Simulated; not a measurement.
# LiMgVO4 (Cmcm):V_Li, thermodynamic levels from a 56-atom cell, part 2 of 2

Charge states of V_Li in LiMgVO4 (Cmcm), set against the band edges. Model: a cell of 56 host atoms with 1 Li taken out.

Place-levels on PBEsol runs: charge-transition levels and formation energies with image-charge correction and potential alignment at the atomic sites.

So far. Step 3 (Placing the levels, PBEsol): Under PBEsol the gap is 3.41 eV, (+1/0) 0.00 (with band filling), (0/−1) 0.05 eV.

### Step 4. The same at the relaxations' own k-points

The relaxations' own energies give the levels at their sampling, for comparison.

The input, levels.relax_mesh.yaml:

```yaml
host:
  run: host.relax.run
  levels_from: { run: edges.relax.run }
states: [qm1.relax.run, q0_M1.relax.run, qp1.relax.run, qp1_M2.relax.run]
chemical_potentials:
  Li:
    energy: -202.99658
    dataset: "<sha256 of the dataset>"
```

Started as:

```bash
dft place-levels levels.relax_mesh.yaml -- --threads 4 --pin off --max-ram 7536MiB
```

Numbers of over 12 decimals in the logs are rounded to 6 here.

The log of the run:

```text
[...]
(0/-1) 0.097 eV above the valence edge, 3.317 eV under the conduction edge
formation energy of charge +1: +5.071 eV with the Fermi level at the valence edge
formation energy of charge 0: +5.071 eV with the Fermi level at the valence edge
formation energy of charge -1: +5.168 eV with the Fermi level at the valence edge
  edges by pbesol of host.levels_from (edges.relax.run), its mesh sampled to repeats of 30.74 Å (the valence edge +0.112 eV and the conduction edge -0.045 eV from those of the host's own run), gap 3.414 eV; the host is sampled to repeats of 8.38 Å
[... the lines on each state left out ...]
```

Elapsed: 0.14 s, on 4 threads of Arm Neoverse V1, shared host.

Levels between neighbouring charges, in eV above the valence top:

```csv
,gap (eV),(+1/0),(0/−1)
"one point at (¼, ¼, ¼)",3.41,0.00,0.10
a 2×2×2 shifted mesh,3.41,0.00,0.05
```

Going from one point at (¼, ¼, ¼) to a 2×2×2 shifted mesh moves the levels that carry no band-filling term by up to 0.04 eV and formation energies against the elements by up to 0.05 eV; band-filling terms, which differ between samplings, are in these energies.

### Step 5. Placing the levels, r2SCAN

r2SCAN on the same structure is run to see how far the result rests on the functional, though not on the errors that semilocal functionals share; the sampling changes too, to one point at (¼, ¼, ¼), so differences hold both changes.

The input, qm1.r2scan/input.yaml:

```yaml
crystal:
  checkpoint: "../qm1.relax.run"
  host: checkpoint
total_charge: -1
basis:
  ecutwfc: 500
  xc_grid: 2
hamiltonian:
  xc: r2scan
kpoints:
  mp_grid: { grid: [1, 1, 1], shift: [0.25, 0.25, 0.25] }
scf:
  occupations: { method: fermi_dirac, width: 0.01 }
  max_iter: 80
output:
  forces: true
  eigenvalues: true
  charged_corrections:
    epsilon: [3.63, 3.69, 3.6]
    static_epsilon: [12.15, 8.58, 7.38]
    defect_position: [0.543823, 0.706177, 0.293823]
  eigenstates: { localisation: true }
  populations: true
  band_densities: [{ bands: [v1, v1] }, { bands: [c1, c1] }]
  write_density: true
  write_potential: true
  volumetric_format: npy
checkpoint:
  write: "../qm1.r2scan.run"
  compress: false
  write_wavefunctions: false
  write_every: 100000
```

The job ended after 29 s (4 threads; peak memory 1.6 GiB; 1.8 min of CPU time).

The input, levels.r2scan.yaml:

```yaml
host:
  run: host.r2scan.run
  levels_from: { run: edges.r2scan.run }
states: [qm1.r2scan.run, q0_M1.r2scan.run, qp1.r2scan.run, qp1_M2.r2scan.run]
geometry_from:
  qm1.r2scan.run: qm1.relax.run
  q0_M1.r2scan.run: q0_M1.relax.run
  qp1.r2scan.run: qp1.relax.run
  qp1_M2.r2scan.run: qp1_M2.relax.run
  host.r2scan.run: host.relax.run
chemical_potentials:
  Li:
    energy: -205.1324
    dataset: "<sha256 of the dataset>"
```

Started as:

```bash
dft place-levels levels.r2scan.yaml -- --threads 4 --pin off --max-ram 7536MiB
```

The log of the run:

```text
(+1/0) 0.016 eV beneath the valence edge (-0.223 eV without the band-filling correction), in the valence band
(0/-1) 0.124 eV above the valence edge, 3.658 eV under the conduction edge
formation energy of charge +1: +5.453 eV with the Fermi level at the valence edge
formation energy of charge 0: +5.437 eV with the Fermi level at the valence edge
formation energy of charge -1: +5.561 eV with the Fermi level at the valence edge
  edges by r2scan of host.levels_from (edges.r2scan.run), its mesh sampled to repeats of 30.74 Å (the valence edge +0.112 eV and the conduction edge -0.043 eV from those of the host's own run), gap 3.782 eV; the host is sampled to repeats of 8.38 Å
[... the lines on each state left out ...]
```

The job ended after 0.26 s (4 threads).

Under r2SCAN the gap is 3.78 eV, (+1/0) -0.02 (outside the gap) (with band filling), (0/−1) 0.12 eV.

### Step 6. A changed set-up

The levels are placed again with one choice changed, to see how much they rest on it.

levels.try0.yaml is levels.point.yaml with these lines changed:

```diff
-epsilon: [3.63, 3.69, 3.6]
-static_epsilon: [12.15, 8.58, 7.38]
+epsilon: 1.0001
+static_epsilon: 1.0001
```

Started as:

```bash
dft place-levels levels.try0.yaml -- --threads 4 --pin off --max-ram 7536MiB
```

The log of the run:

```text
[...]
(0/-1) 1.480 eV above the valence edge, 1.934 eV under the conduction edge
formation energy of charge +1: +5.119 eV with the Fermi level at the valence edge
formation energy of charge 0: +5.119 eV with the Fermi level at the valence edge
formation energy of charge -1: +6.600 eV with the Fermi level at the valence edge
vertical -1 to 0: no energy, since no alignment is typed
vertical +1 to 0: no energy, since no alignment is typed
vertical +1 to 0: no energy, since no alignment is typed
[...]
[... the lines on each state left out ...]
```

It took 0.43 s on 4 threads of Arm Neoverse V1, shared host.

The change: no screening of the image charge.

Levels in eV above the valence top; the changed ones are not the defect's:

```csv
,gap (eV),(+1/0),(0/−1)
changed,3.41,0.00,1.48
as set up,3.41,0.00,0.05
```

The largest shift is 1.43 eV, band-filling terms included.

### Step 7. Cost and result

Levels between neighbouring charges, in eV above each run's own valence top:

```csv
,gap (eV),(+1/0),(0/−1),CPU time a state at this stage (restarts are quicker than cold starts)
"PBEsol, 2×2×2 shifted mesh",3.41,0.00,0.05,6.8 min
"r2SCAN on PBEsol structures, (¼, ¼, ¼)",3.78,-0.02,0.12,4.6 min
```

### Step 8. Summary of results

* gap of the host: 3.41 eV (PBEsol)
* level (plus 1/0): 0.00 eV above the valence top (-0.33 eV above the valence top without the band-filling term)
* level (0/minus 1): 0.05 eV above the valence top
* lowest of the charges placed, just above the valence top (0.02 eV): 0
* lowest of the charges placed, just below the conduction bottom (0.02 eV): −1
* lowest formation energy at mid-gap of the charges run, elemental references: 3.46 eV

In words: Of the charges placed (−1, 0 and +1), the lowest changes at 0.05 eV (0/−1) above the valence top, in a gap of 3.41 eV. (0/−1) lies nearer to a band edge than the share of the finite-size correction in it (0.33 eV), and that correction holds for a localised charge alone. (0/−1) lies 0.05 eV from a band edge, less than the doubt on such levels. Charges below −1 were not placed, so these runs say nothing of levels that involve them. States placed: +1 at 2 μB and 0 μB; 0 at 1 μB; −1 at 0 μB. Other spin states or structures, where not listed, weren't placed. The program finds carriers beyond a band edge of the host and adds a band-filling term at charge +1 (-0.33 eV); steps to such a charge show no bound level, and a defect level inside a band would be read the same way. Going from one point at (¼, ¼, ¼) to a 2×2×2 shifted mesh moves the levels that carry no band-filling term by up to 0.04 eV and formation energies against the elements by up to 0.05 eV; band-filling terms, which differ between samplings, are in these energies. What this leaves open: the images are only 8.4 Å apart; PBEsol makes the gap too small and tends to spread out bound carriers; where a gas molecule sets a chemical potential or the host's formation energy, its binding is uncorrected; force components of up to 0.28 eV/Å remain in a run at the final settings.

[Logs are printed without paths, hosts, clocks, repeated set-up lines and the standing remarks that a program may print on its own settings, such as how far it seeks lower states.]

[Hosts, paths, dates, database ids (printed as entryN), source tags and the programs' standing remarks are cut or masked in the printed files.]

[Where a table of states has a column of steps, it counts the stored structures, which are thinned; the runs took as many ionic steps or more.]

[A defect's name tells the site on which it was built; relaxed atoms can leave that site.]

[For some hosts the program warned that the k-mesh of the response run may be too coarse for force constants and the static dielectric constant; such warnings are not shown here.]
